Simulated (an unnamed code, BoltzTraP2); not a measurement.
Two systems, one method.

**A.** TlCl, space group Pm-3m.

Symmetry: Pm-3m, No. 221, cubic system. Conventional cell: a = 3.694 Å, b = 3.694 Å, c = 3.694 Å, α = 90.00°, β = 90.00°, γ = 90.00°. Nearest to Tl lie 8 Cl at 3.20 Å. Cl has 8 Tl at 3.20 Å nearest. Farther neighbours and most contacts between anions are not listed.

```
Tl Cl
1.0
     3.69398    0.00000    0.00000
     0.00000    3.69398    0.00000
     0.00000    0.00000    3.69398
Tl Cl
1 1
Direct
  0.00000 0.00000 0.00000
  0.50000 0.50000 0.50000
```

Level of theory: DFT LDA, scalar-relativistic, plane waves, PAW, in the unnamed code. Run with cutoff 420 eV, 8×8×8 k-mesh, Gaussian occupations, smearing width 0.01 eV, band mesh 18×18×18. Semilocal functionals usually give gaps that are too small, and light masses that are too light along with them. Spin–orbit coupling is left out, which can shift and split bands of the heavier elements.

**B.** MgTe, space group P6_3/mmc.

Symmetry: P6_3/mmc, No. 194, hexagonal system. The conventional cell has a = 4.137 Å, b = 4.137 Å, c = 6.742 Å, α = 90.00°, β = 90.00°, γ = 120.00°. Nearest to Mg lie 6 Te at 2.92 Å. Te has 6 Mg at 2.92 Å nearest.

```
Mg Te
1.0
     4.13679    0.00000    0.00000
    -2.06839    3.58256    0.00000
     0.00000    0.00000    6.74235
Mg Te
2 2
Cartesian
  0.0000 0.0000 3.3712
  0.0000 0.0000 0.0000
  0.0000 2.3884 1.6856
  2.0684 1.1942 5.0568
```

Method: DFT LDA, scalar-relativistic, plane waves, PAW (unnamed code). Settings: cutoff 420 eV, 9×9×4 k-mesh, Gaussian occupations, smearing width 0.01 eV, band mesh 18×18×10. If the crystal is layered, the relaxed spacing and all that follows from it lack the dispersion forces that bind the layers.

The database entry behind the starting cell differs from later determinations by our own check (0.1 to 0.3 % short, probably kX units), so it need not match the best structure at ambient conditions.

Question: For which is the gap on the path larger?

A larger difference of electronegativity makes bonds more ionic and tends to widen the gap: it is 1.5 in A and 0.8 in B. A: 1.57 eV, against 0.764 eV for B. The difference is 0.806 eV, a factor of 2.1.

For A:

The electronic bands at the labelled points (eV, zero at the Fermi level of the run; v1 is the highest filled band, c1 the lowest empty one):

| point | v4 | v3 | v2 | v1 | c1 | c2 | c3 |
| --- | --- | --- | --- | --- | --- | --- | --- |
| Γ | -5.79 | -2.86 | -2.86 | -2.86 | 6.49 | 6.49 | 7.29 |
| halfway | -6.51 | -2.59 | -2.59 | -2.16 | 3.52 | 6.38 | 6.38 |
| X | -7.11 | -2.28 | -2.28 | -0.78 | 0.78 | 5.55 | 5.55 |
| halfway | -6.49 | -3.71 | -2.27 | -2.06 | 2.44 | 4.55 | 6.40 |
| M | -4.67 | -4.67 | -4.53 | -2.26 | 4.04 | 4.04 | 7.32 |
| halfway | -6.39 | -3.81 | -2.43 | -1.43 | 3.02 | 4.78 | 6.46 |
| Γ | -5.79 | -2.86 | -2.86 | -2.86 | 6.49 | 6.49 | 7.29 |
| halfway | -6.12 | -3.40 | -3.40 | -1.59 | 3.78 | 3.78 | 4.56 |
| R | -3.38 | -3.38 | -3.38 | -2.98 | 1.06 | 1.06 | 1.06 |
| halfway | -5.85 | -3.70 | -2.90 | -2.32 | 2.67 | 2.76 | 5.63 |
| X | -7.11 | -2.28 | -2.28 | -0.78 | 0.78 | 5.55 | 5.55 |
| jump to R | -3.38 | -3.38 | -3.38 | -2.98 | 1.06 | 1.06 | 1.06 |
| halfway | -4.11 | -4.11 | -3.97 | -2.88 | 2.49 | 2.49 | 3.80 |
| M | -4.67 | -4.67 | -4.53 | -2.26 | 4.04 | 4.04 | 7.32 |

The electronic bands as a text plot (rows in eV, shown from -7.1 to 6.8 only):

```
    6.5 |++++       +      ++++   +++                +
    5.9 |+   ++   ++            ++ ++                 +++      +
    5.3 | +    ++++           ++     +              +   ++
    4.8 |  +       ++       ++        +++++                   +
    4.2 |            +++++++  +       ++          ++  ++        +
    3.6 |   +        ++ ++              ++ ++        +       + +
    3.0 |                 ++++            +      +  +       + +
    2.4 |    +      +                             ++++       +
    1.9 |     +    +                       +++  ++++  ++   ++
    1.3 |      +  +                          +++++      + ++
    0.7 |       ++                                       +
    0.1 |
   -0.5 |
   -1.0 |      ****                                     **
   -1.6 |    **    *       ****      *****           ***
   -2.2 |  ******************* *          *         *   **     **
   -2.8 |****     *       *   *******      ***** ********    **
   -3.3 |          * *        **     *************** *    ***
   -3.9 |           * * ** ***               *   ****       ***
   -4.5 |            ******                **    *            ***
   -5.1 |             * **                        **
   -5.7 |*           *    *     *****     *         *
   -6.2 | ***       *      *****     *****           *
   -6.8 |    *******                                  ****
         Γ      X      M          Γ            R        X|R     M
```

For B:

| point | v4 | v3 | v2 | v1 | c1 | c2 | c3 | c4 |
| --- | --- | --- | --- | --- | --- | --- | --- | --- |
| Γ | -1.00 | -0.54 | -0.54 | -0.38 | 1.64 | 2.60 | 4.71 | 4.99 |
| halfway | -2.74 | -1.87 | -0.89 | -0.68 | 2.64 | 3.11 | 3.26 | 4.65 |
| M | -3.48 | -2.44 | -2.39 | -1.01 | 1.79 | 2.07 | 2.90 | 4.04 |
| halfway | -3.28 | -3.07 | -2.41 | -2.05 | 1.10 | 3.26 | 4.39 | 4.83 |
| K | -3.41 | -3.35 | -2.72 | -2.72 | 0.38 | 5.53 | 5.82 | 5.82 |
| halfway | -3.40 | -1.83 | -1.46 | -1.04 | 2.48 | 3.62 | 4.33 | 4.41 |
| Γ | -1.00 | -0.54 | -0.54 | -0.38 | 1.64 | 2.60 | 4.71 | 4.99 |
| halfway | -0.93 | -0.93 | -0.60 | -0.60 | 2.31 | 2.65 | 4.70 | 4.70 |
| A | -0.76 | -0.76 | -0.76 | -0.76 | 2.66 | 2.66 | 4.63 | 4.63 |
| halfway | -2.23 | -2.23 | -1.37 | -1.37 | 2.47 | 2.47 | 4.68 | 4.68 |
| L | -1.98 | -1.98 | -1.82 | -1.82 | 1.71 | 1.71 | 3.17 | 3.17 |
| halfway | -3.20 | -3.20 | -1.33 | -1.33 | 2.24 | 2.24 | 4.14 | 4.14 |
| H | -4.24 | -4.24 | -1.15 | -1.15 | 3.02 | 3.02 | 3.02 | 3.02 |
| halfway | -2.47 | -2.47 | -1.62 | -1.62 | 3.01 | 3.01 | 4.65 | 4.65 |
| A | -0.76 | -0.76 | -0.76 | -0.76 | 2.66 | 2.66 | 4.63 | 4.63 |
| jump to L | -1.98 | -1.98 | -1.82 | -1.82 | 1.71 | 1.71 | 3.17 | 3.17 |
| halfway | -2.95 | -2.24 | -1.85 | -1.29 | 1.23 | 2.04 | 3.79 | 4.09 |
| M | -3.48 | -2.44 | -2.39 | -1.01 | 1.79 | 2.07 | 2.90 | 4.04 |
| jump to H | -4.24 | -4.24 | -1.15 | -1.15 | 3.02 | 3.02 | 3.02 | 3.02 |
| halfway | -3.96 | -3.79 | -1.85 | -1.85 | 1.20 | 4.07 | 4.07 | 5.15 |
| K | -3.41 | -3.35 | -2.72 | -2.72 | 0.38 | 5.53 | 5.82 | 5.82 |

Wall times in the study that this comes from, which may hold more runs than are used here, all on 2 threads of Arm Neoverse V1, shared host:

| program | run | level | formula | atoms | k-mesh | cutoff | dense mesh | runs | wall time |
| --- | --- | --- | --- | --- | --- | --- | --- | --- | --- |
| unnamed code | SCF | LDA | MgTe; TlCl | 2 to 4 | 6×6×4 to 6×6×6 | 420 eV | – | 3 | 0.68 to 2 s each |
| unnamed code | cell relaxation | LDA | MgTe; TlCl | 2 to 4 | 9×9×4 to 8×8×8 | 420 eV | – | 5 | 2 to 19 s each |
| unnamed code | SCF, dense-mesh levels and bands, from a saved state | LDA | MgTe; TlCl | 2 to 4 | 9×9×4 to 8×8×8 | 420 eV | 18×18×10 to 18×18×18 | 2 | 4.9 to 20 s each |
| unnamed code | SCF and states at listed k-points, from a saved state | LDA | MgTe; TlCl | 2 to 4 | 9×9×4 to 8×8×8 | 420 eV | – | 4 | 3.8 to 13 s each |
| BoltzTraP2 | BoltzTraP2 interpolation and integration | LDA | MgTe; TlCl | 2 to 4 | – | – | 18×18×10 to 18×18×18 | 2 | 5 to 5.8 s each |
| unnamed code | SCF and states at listed k-points | LDA | MgTe; TlCl | 2 to 4 | 6×6×4 to 6×6×6 | 420 eV | – | 10 | 1.1 to 2.9 s each |
| unnamed code | relaxation of atoms and states at listed k-points | LDA | MgTe | 4 | 6×6×4 | 420 eV | – | 2 | 11 to 12 s each |
| unnamed code | SCF (altered settings) | LDA | MgTe | 4 | 6×6×4 | 420 eV | – | 2 | 0.69 to 1.7 s each |
| unnamed code | DFPT phonons | LDA | MgTe; TlCl | 2 to 4 | 9×9×4 to 8×8×8 | 420 eV | – | 2 | 20 s to 3.7 min each |
| unnamed code | SCF | PBE, spin-orbit | TlCl | 2 | 8×8×8 | 420 eV | – | 1 | 6.5 s |
| unnamed code | SCF (altered settings) | PBE, spin-orbit | TlCl | 2 | 8×8×8 | 420 eV | – | 1 | 35 s |
| unnamed code | SCF, dense-mesh levels and bands, from a saved state | PBE, spin-orbit | TlCl | 2 | 8×8×8 | 420 eV | 16×16×16 | 1 | 42 s |
| unnamed code | SCF and states at listed k-points, from a saved state | PBE, spin-orbit | TlCl | 2 | 8×8×8 | 420 eV | – | 1 | 40 s |
| BoltzTraP2 | BoltzTraP2 interpolation and integration | PBE, spin-orbit | TlCl | 2 | – | – | 16×16×16 | 1 | 6.2 s |

[Launcher and loader lines and one remark on files are left out of these logs.]

[Logs are printed without paths, hosts, clocks, repeated set-up lines and the standing remarks that a program may print on its own settings, such as how far it seeks lower states.]

[Hosts, paths, dates, database ids (printed as entryN), source tags and the programs' standing remarks are cut or masked in the printed files.]
